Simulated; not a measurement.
# Charge state 0 of V_O in TiO2 (Pbcn), part 2 of 2

One charge state (0) of a vacancy in TiO2 (Pbcn), run in a cell of 96 host atoms with 1 O taken out.

Plane-wave PAW DFT, r2SCAN; relaxation and single points of a defect supercell.

So far: The starting structure; Relaxation, r2SCAN.

## (3) Single point

Level of this step: plane-wave PAW DFT, r2SCAN; single point of a neutral defect supercell on the structure relaxed with r2SCAN; PAW set soft_1.

The relaxed structure is kept and the sampling changed to a 2×2×2 shifted mesh. This run also reports how far each state near the gap is spread, and the spin density at the nuclei.

The sampling is now a 2×2×2 shifted mesh.

q0_M2.point/input.yaml

```yaml
crystal:
  checkpoint: "../q0_M2.relax.run"
  host: checkpoint
basis:
  ecutwfc: 500
  xc_grid: 2
hamiltonian:
  xc: r2scan
  pseudopotentials: { kind: paw, paw: { folder: soft_1 } }
kpoints:
  mp_grid: { grid: [2, 2, 2], shift: [0.5, 0.5, 0.5] }
magnetization:
  spin_polarized: true
  initial_magnetization: 2
  spin_locking: { lock_magnetization: hard }
scf:
  occupations: { method: fermi_dirac, width: 0.01 }
  max_iter: 100
output:
  forces: true
  eigenvalues: true
  charged_corrections:
    epsilon: [8.12, 6.56, 7.66]
    static_epsilon: [96.87, 32.6, 88.33]
    defect_position: [0.385565, 0.559081, 0.540417]
  eigenstates: { localisation: true }
  populations: true
  efg: {}
  band_densities: [{ bands: [v1, v1] }, { bands: [c1, c1] }]
  write_density: true
  write_potential: true
  volumetric_format: npy
checkpoint:
  read: "../q0_M2.relax.run"
  write: "../q0_M2.point.run"
  compress: false
  write_wavefunctions: false
  write_every: 100000
```

Launch:

```sh
$ dft run input.yaml --threads 8 --pin off --max-ram 15073MiB --backend cpu --events-out ev --progress --plain --runs-dir out
```

Numbers of over 12 decimals in the logs are rounded to 6 here.

Output:

```text
[...]
crystal.checkpoint: the structure is that of <dir>, a `relax` run, at its step 20: its result, under r2scan at a charge of 0 e; 95 atoms read, 0 with a starting moment; crystal.structure_sha256 for this input is
[...]
Crystal: 95 atoms, lattice volume = 981.528 Å³
Basis set: ecut = 500 eV, 24899 PW (Γ), exchange–correlation on 144×162×144 points (8 copies of the dense FFT grid, shifted against one another)
Bands: 477, of which v1, the nominal top of the filled ones, is band 381 counted from 1 (380 counted from 0)
Symmetry: 1 space group operations
[...]
k-points: 4 of 8 (time reversal used)
[...]
Stability of the state it starts from, as read at its close in the collinear treatment: not read, because the mixer in use, unlike msr1, does not test its closes by its own steps (another_mixer); its run was given moments
Starting moments: Σ|m| = 2 μB on 95 of 95 sites; this step starts from the density that it was given
[...]
SCF iter  11: F=-116110.147461 eV  HF=-116110.147461 eV  |F-HF|=6.00e-9  |Δ(HF+E_count)|=   2.34e-8  Δρ=8.71e-7 (↑8.71e-7 ↓8.02e-7)  dr2=1.93e-8  dr2_τ=4.03e-10  dr2_m=1.80e-10  M=2.000 μB ∫|m|=2.395 μB  ethr=7.29e-12  ⟨swp⟩=6.5  Hψ=17356  notcnv=0
SCF 1 converged in 11 iterations: F = -116110.147461 eV  dr2 = 1.93e-8
[...]
this state was not tested for a lower state beside it, because the mixer in use, unlike msr1, does not test its closes by its own steps (another_mixer; see scf.mixing.algorithm and scf.lower_state_search)
SCF converged after 11 iterations
Magnetization: 2.0000 μB (382.0000 up, 380.0000 down)
Absolute magnetization: 2.3947 μB (∫|ρ↑−ρ↓|, with the PAW one-centre terms)
[...]
Per-site moments (μB) at R_I (Å): [(0.024197, 0.768146), (0.010335, 0.764003), (0.00477805, 0.770048), [... 92 left out ...]
Free energy (F): -116110.147461 eV
[...]
Internal energy: -116110.147459 eV  (E = F + TS)
E sigma→0 (E₀):  -116110.147460 eV
Entropy (-TS):   -0.000001 eV (-0.000 meV/atom)
Fermi energy:    11.533148 (↑ 11.533949, ↓ 10.026221) eV
[...]
--- Forces (eV/Å), atoms counted from 1 ---
  atom   1  Ti     0.00679044    -0.01760437    -0.01209757
  atom   2  Ti     0.00621647    -0.00822460     0.00904845
  [... 4 atoms left out ...]
  atom   7  O      0.00353424     0.00012881     0.00306909
  [... 9 atoms left out ...]
  atom  17  O     -0.00629848     0.00335148    -0.00082120
  [... 1 atom left out ...]
  atom  19  O      0.00392400     0.01367116     0.00591594
  [... 16 atoms left out ...]
  atom  36  O     -0.01865790    -0.00675134    -0.02239862
  [... 2 atoms left out ...]
  atom  39  Ti     0.00148835    -0.02576878     0.00333434
  [... 1 atom left out ...]
  atom  41  O     -0.00824088     0.01840346    -0.01373670
  [... 11 atoms left out ...]
  atom  53  O      0.00551575    -0.00309550     0.01595231
  [... 7 atoms left out ...]
  atom  61  Ti     0.03689478    -0.00882303    -0.00525358
  [... 13 atoms left out ...]
  atom  75  Ti    -0.03186845     0.02683544     0.02049811
  [... 17 atoms left out ...]
  atom  93  O     -0.01304626    -0.01676306    -0.00407987
  [... 2 atoms left out ...]
  max |Σ_I F_I| component: 4.52e-3 eV/Å
--- PAW observables at the nuclei: V_zz in 10²¹ V/m², potentials from the cell's mean, atoms counted from 1 ---
  [... 12 lines on atoms farther from the defect left out ...]
  atom   7  O  V_zz =    -3.404214   η = 0.2506   by run symmetry: allowed
            electrostatic potential = -624.995953 V   contact ρ = 2156.133786 e/Å³   contact ρ_s (e/Å³): all electrons +0.009297, valence +0.014632
  [... 18 lines on atoms farther from the defect left out ...]
  atom  17  O  V_zz =    -2.916149   η = 0.7209   by run symmetry: allowed
[...]
atom  19  O  V_zz =    -2.543384   η = 0.5345   by run symmetry: allowed
[...]
atom  36  O  V_zz =    -2.054904   η = 0.9671   by run symmetry: allowed
[...]
atom  39  Ti V_zz =    +7.891174   η = 0.4832   by run symmetry: allowed
[...]
atom  41  O  V_zz =    -2.052551   η = 0.8516   by run symmetry: allowed
[...]
atom  53  O  V_zz =    -3.942449   η = 0.5836   by run symmetry: allowed
[...]
atom  61  Ti V_zz =    +5.625993   η = 0.1469   by run symmetry: allowed
[...]
atom  75  Ti V_zz =    +5.691516   η = 0.1651   by run symmetry: allowed
[...]
atom  93  O  V_zz =    -2.538023   η = 0.6492   by run symmetry: allowed
[...]
--- Band table (eV; the first three rows and the last of 8) ---
[...]
[... further k-points left out ...]
--- Löwdin populations: 95 sites ---
  site symbol       q [e]    m [muB]
     0     Ti     10.5314     0.0436
     1     Ti     10.5081     0.0162
  [... 4 atoms left out ...]
     6      O      6.7131    -0.0007
  [... 9 atoms left out ...]
    16      O      6.7198    -0.0028
  [... 1 atom left out ...]
    18      O      6.7163    -0.0034
  [... 16 atoms left out ...]
    35      O      6.7174    -0.0146
  [... 2 atoms left out ...]
    38     Ti     10.6233     0.3649
  [... 1 atom left out ...]
    40      O      6.7347    -0.0041
  [... 11 atoms left out ...]
    52      O      6.7298    -0.0054
  [... 7 atoms left out ...]
    60     Ti     10.5690     0.1420
  [... 13 atoms left out ...]
    74     Ti     10.6385     0.4570
  [... 17 atoms left out ...]
    92      O      6.7292     0.0044
  [... 2 atoms left out ...]
  spilling = 0.003261 (of n_electrons = 762.000000)
--- Band densities, each state counted as filled ---
  window                                       electrons  max residual (eV)  cut levels
  bands: [v1, v1]                    1.000000 + 1.000000             2.5e-4           0
  bands: [c1, c1]                    1.000000 + 1.000000             1.7e-4           0
```

The job ended after 6.1 min (8 threads of Arm Neoverse V2, shared host; peak memory 9.5 GiB; 47 min of CPU time).

In the SCF lines HF is the Harris–Foulkes energy and dr2 the Hartree energy of the density residual, in eV; the loop may stop once dr2 is under the threshold and the program's other checks hold. Hψ counts applications of the Hamiltonian.

Under r2SCAN at a 2×2×2 shifted mesh the largest force component on this structure is 0.06 eV/Å.

States next to the filling edge at the first k-point, on the run's own zero (eigenstates.tsv). The participation number counts the atoms that a state is spread over, of 95; bands count from 0.

| spin | band | energy (eV) | occupation | participation | largest share on | share |
| --- | --- | --- | --- | --- | --- | --- |
| down | 374 | 8.234 | 1.00 | 47.2 | O82 | 0.06 |
| down | 375 | 8.262 | 1.00 | 47.0 | O42 | 0.04 |
| down | 376 | 8.277 | 1.00 | 43.1 | O95 | 0.06 |
| down | 377 | 8.290 | 1.00 | 38.6 | O71 | 0.06 |
| down | 378 | 8.306 | 1.00 | 38.2 | O23 | 0.06 |
| down | 379 | 8.376 | 1.00 | 59.2 | O68 | 0.03 |
| down | 380 | 11.673 | 0.00 | 30.8 | Ti49 | 0.06 |
| down | 381 | 11.700 | 0.00 | 33.6 | Ti4 | 0.06 |
| down | 382 | 11.726 | 0.00 | 36.9 | Ti25 | 0.07 |
| down | 383 | 11.747 | 0.00 | 32.4 | Ti85 | 0.07 |
| down | 384 | 11.759 | 0.00 | 37.1 | Ti86 | 0.07 |
| up | 376 | 8.279 | 1.00 | 42.0 | O95 | 0.07 |
| up | 377 | 8.290 | 1.00 | 39.7 | O71 | 0.06 |
| up | 378 | 8.308 | 1.00 | 37.3 | O23 | 0.06 |
| up | 379 | 8.379 | 1.00 | 59.3 | O68 | 0.03 |
| up | 380 | 11.220 | 1.00 | 7.6 | Ti75 | 0.33 |
| up | 381 | 11.393 | 1.00 | 8.7 | Ti37 | 0.24 |
| up | 382 | 11.669 | 0.00 | 38.7 | Ti14 | 0.05 |
| up | 383 | 11.684 | 0.00 | 32.3 | Ti15 | 0.06 |
| up | 384 | 11.694 | 0.00 | 35.5 | Ti25 | 0.06 |
| up | 385 | 11.719 | 0.00 | 37.5 | Ti50 | 0.06 |
| up | 386 | 11.725 | 0.00 | 38.9 | Ti28 | 0.05 |

Under r2SCAN at the first k-point of a 2×2×2 shifted mesh, the highest filled state is spin up, spread over 9 of 95 atoms, and the lowest empty one, 0.28 eV above it, is spin up, spread over 39 of 95 atoms.

Löwdin populations of the atoms near the centre, and their excess over far atoms of the same element, which can also hold differences between inequivalent host sites (the log counts sites from 0):

| atom | distance from the centre (Å) | electrons | excess |
| --- | --- | --- | --- |
| Ti75 | 2.14 | 10.638 | 0.126 |
| Ti61 | 2.24 | 10.569 | 0.057 |
| Ti39 | 2.26 | 10.623 | 0.111 |
| O53 | 2.54 | 6.730 | 0.020 |
| O93 | 2.55 | 6.729 | 0.020 |
| O41 | 2.70 | 6.735 | 0.025 |
| O19 | 2.71 | 6.716 | 0.007 |
| O17 | 2.74 | 6.720 | 0.010 |

The largest moments in the atoms' spheres: Ti75 0.25, Ti37 0.24, Ti39 0.21, Ti61 0.07, Ti87 0.06, Ti73 0.05 μB.

Contact couplings A = (2/3) μ0 ge μB gN μN ρs / (2S h), for each element's most abundant magnetic isotope:

| atom | isotope | distance from the centre (Å) | contact spin density (e/Å³) | A (MHz) |
| --- | --- | --- | --- | --- |
| Ti37 | 47Ti | 4.63 | -0.358 | 6.7 |
| O67 | 17O | 4.02 | 0.109 | -4.9 |
| Ti75 | 47Ti | 2.14 | 0.244 | -4.6 |
| O93 | 17O | 2.55 | 0.0708 | -3.2 |
| Ti39 | 47Ti | 2.26 | -0.119 | 2.2 |
| O45 | 17O | 2.83 | -0.0457 | 2.1 |
| O6 | 17O | 2.86 | 0.0339 | -1.5 |
| Ti73 | 47Ti | 5.71 | -0.0759 | 1.4 |
| O36 | 17O | 2.79 | -0.0311 | 1.4 |
| Ti28 | 47Ti | 3.87 | -0.0730 | 1.4 |

Spin density in the ac plane at fractional y = 0.559, through the centre, with atoms of Ti and O within 0.45 Å of it.

Ten even steps from '0' (-0.01 e/Å³) to '9' (0.22 e/Å³), each cell a mean:
```
0000000000000100000000000
0000000000001310000000000
0000000000002210000000000
0000000000002210000000000
0000000000000100000000000
0000000000000000000000000
0000000000000000000000000
0000000000000011000000000
0000000011100000000000000
0000000111111000000000000
0000000111111100000000000
0000000111222100000000000
0000000012344100000000000
0000000011379200000000000
2110000001269521000000011
2000000000015930000000011
0000000000001200000000000
0000000000000000000000000
0000000000000000000000000
0000000000000000000000000
0000000000000000000000000
0000000000000000000000000
0000000000000000000000000
0000000000000000000000000
```
Columns run along a (9.1 Å), rows up along c (9.8 Å). Atoms in or near the plane, at fractional coordinates: Ti at (0.00, 0.38), O at (0.11, 0.21), O at (0.39, 0.04), Ti at (0.00, 0.88), O at (0.11, 0.71), Ti at (0.51, 0.36), O at (0.62, 0.20), O at (0.89, 0.04), Ti at (0.50, 0.88), O at (0.61, 0.70), O at (0.88, 0.54).

Electrostatic potential energy in the ac plane at fractional y = 0.559, through the centre, with atoms of Ti and O within 0.45 Å of it. With pseudopotentials it is smooth inside the atoms' cores, unlike the true potential.

Ten even steps from '_' (-33 eV) to '@' (15 eV), each cell a mean:
```
**##%%@@@@@@@@@@@@****##****%%@@@@@@@@@@@@%%******
..::**%%@@@@@@@@@@%%**--....==%%@@@@@@@@@@@@%%==..
____==%%@@@@@@@@@@%%==______::##@@@@@@@@@@@@##::__
__..++%%@@@@@@@@@@%%++..____--##@@@@@@@@@@@@##--__
--++##%%@@@@@@@@@@@@##++--==**%%@@@@@@@@@@@@%%**==
%%**----##@@@@@@@@@@@@%%%%##++==**@@@@@@@@@@@@%%%%
@@==____--@@@@@@@@@@@@@@@@**..__::##@@@@@@@@@@@@@@
@@++....++@@@@@@@@@@@@@@@@##::__::##%%%%%%@@@@@@@@
@@@@####%%@@@@@@@@@@@@@@@@@@##++##%%%%%%%%%%@@@@@@
@@@@@@@@@@@@@@@@@@@@@@@@@@@@@@@@@@%%%%%%%%++--**@@
@@@@@@@@@@@@@@@@@@@@@@@@@@@@@@@@@@@@%%%%**..__::%%
%%@@@@@@@@@@@@@@@@@@@@@@@@@@@@@@@@@@@@@@##::..::##
++##%%@@@@@@@@@@@@@@@@%%####%%@@@@@@@@@@@@##******
..--**%%@@@@@@@@@@@@%%++----++##@@@@@@@@@@@@%%==..
____==%%@@@@@@@@@@%%**::____..**%%@@@@@@@@@@##::__
__..++%%@@@@@@@@@@@@**::____..++%%@@@@@@@@@@##--__
--++##%%@@@@@@@@@@@@%%==::::==##@@@@@@@@@@@@%%**==
##**----**@@@@@@@@@@@@%%****++==++%%@@@@@@@@@@%%%%
@@==____--%%@@@@@@@@@@@@@@%%::__..++@@@@@@@@@@@@@@
@@**....==%%%%%%@@@@@@@@@@%%--__..++%%%%@@@@@@@@@@
@@@@####%%%%##%%%%@@@@@@@@@@%%****%%%%%%%%@@@@@@@@
@@@@@@@@@@%%%%%%**====%%@@@@@@@@@@%%%%%%%%++--++@@
@@@@@@@@@@@@%%%%--____==@@@@@@@@@@@@@@@@**..__..##
%%@@@@@@@@@@@@@@==....++%%@@@@@@@@@@@@@@##::__::##
```
Columns run along a (9.1 Å; values clipped at the 3rd and 97th percentile), rows up along c (9.8 Å). Atoms in or near the plane, at fractional coordinates: Ti at (0.00, 0.38), O at (0.11, 0.21), O at (0.39, 0.04), Ti at (0.00, 0.88), O at (0.11, 0.71), Ti at (0.51, 0.36), O at (0.62, 0.20), O at (0.89, 0.04), Ti at (0.50, 0.88), O at (0.61, 0.70), O at (0.88, 0.54).

Valence density in the ac plane at fractional y = 0.559, through the centre, with atoms of Ti and O within 0.45 Å of it. It is the smooth field of the valence electrons, not physical close to the nuclei.

Ten even steps from '_' (0.0 e/Å³) to '@' (7.9 e/Å³), each cell a mean:
```
__________________....____________________......__
==..__________________..==--__________________..--
@@++__________________==@@%%::________________::##
##--__________________--##++..________________..++
....____________________....____________________..
__..----..__________________::::..________________
__::##%%--________________..++%%==..______________
__..++++::________________..==##==..______________
____....____________________..::..________________
__________________________________________::--..__
________________________________________..**%%==..
________________________________________..==**--__
__________________________________________......__
==::____________________..::__________________..--
@@==__________________::**##--________________::##
##--__________________::##%%--________________..++
....____________________::--..__________________..
__..----..__________________..::::________________
__::##%%--__________________--%%**::______________
__..++++::__________________--##++..______________
____....____________________......________________
________________..::::..__________________::--..__
________________--%%##::________________..++%%++..
________________::****::________________..==**==..
```
Columns run along a (9.1 Å), rows up along c (9.8 Å). Atoms in or near the plane, at fractional coordinates: Ti at (0.00, 0.38), O at (0.11, 0.21), O at (0.39, 0.04), Ti at (0.00, 0.88), O at (0.11, 0.71), Ti at (0.51, 0.36), O at (0.62, 0.20), O at (0.89, 0.04), Ti at (0.50, 0.88), O at (0.61, 0.70), O at (0.88, 0.54).

From the caveats of place-levels on the r2SCAN run of this state at a 2×2×2 shifted mesh, each cut to its opening words:

- charge 0 (2 μB): its moments differ from the host's by 2.1 Bohr magnetons in all (their sizes sum to 2.1), and by over 0.25 at 3 of the sites, 1 far from the defect: check that [...]
- charge 0 (2 μB): its displacements don't fall off away from the defect: farther atoms stand 0.02 Å off the host's places
- charge 0 (2 μB): flagged: stability check not made

## (4) Summary of results

```
charge                                                                 : 0
total moment                                                           : 2.00 μB, locked in the input
energy gained in the first finished relaxation of this state as set up : 2.07 eV, from the randomly displaced start
largest displacement from the ideal sites                              : 0.40 Å
atoms nearest to the centre                                            : Ti 2.14, Ti 2.24, Ti 2.26, O 2.54, O 2.55, O 2.70, O 2.71, O 2.74 Å
highest filled state at the first k-point                              : spin up, spread over 9 of 95 atoms
lowest empty state at the first k-point                                : 0.28 eV above it, spin up, spread over 39 of 95 atoms
largest contact hyperfine coupling                                     : 6.7 MHz (47Ti, Ti37)
```

At charge 0 the cell relaxes by 2.07 eV from its start (a figure that depends in part on that start) in its first finished relaxation; after the last one (r2SCAN) atoms stand up to 0.40 Å from the ideal sites; at the first k-point the highest filled state is spread over 9 of 95 atoms and the lowest empty one lies 0.28 eV above it. place-levels (r2SCAN) holds charge 0 at 2 μB (lowest) and 0 μB (0.09 eV over the lowest), and puts (+1/0) at 3.03 eV and (0/−1) at 3.14 eV above the valence top, with a gap of 3.05 eV. The energy fell by 2.067 eV from the randomly displaced start; against the sites as typed, Ti39 ends farthest off, by 0.40 Å, once the mean shift is taken out. Keep in mind: r2SCAN makes the gap too small and tends to spread out bound carriers.

[Logs are printed without paths, hosts, clocks, repeated set-up lines and the standing remarks that a program may print on its own settings, such as how far it seeks lower states.]

[Hosts, paths, dates, database ids (printed as entryN), source tags and the programs' standing remarks are cut or masked in the printed files.]

[A defect's name tells the site on which it was built; relaxed atoms can leave that site.]

[For some hosts the program warned that the k-mesh of the response run may be too coarse for force constants and the static dielectric constant; such warnings are not shown here.]
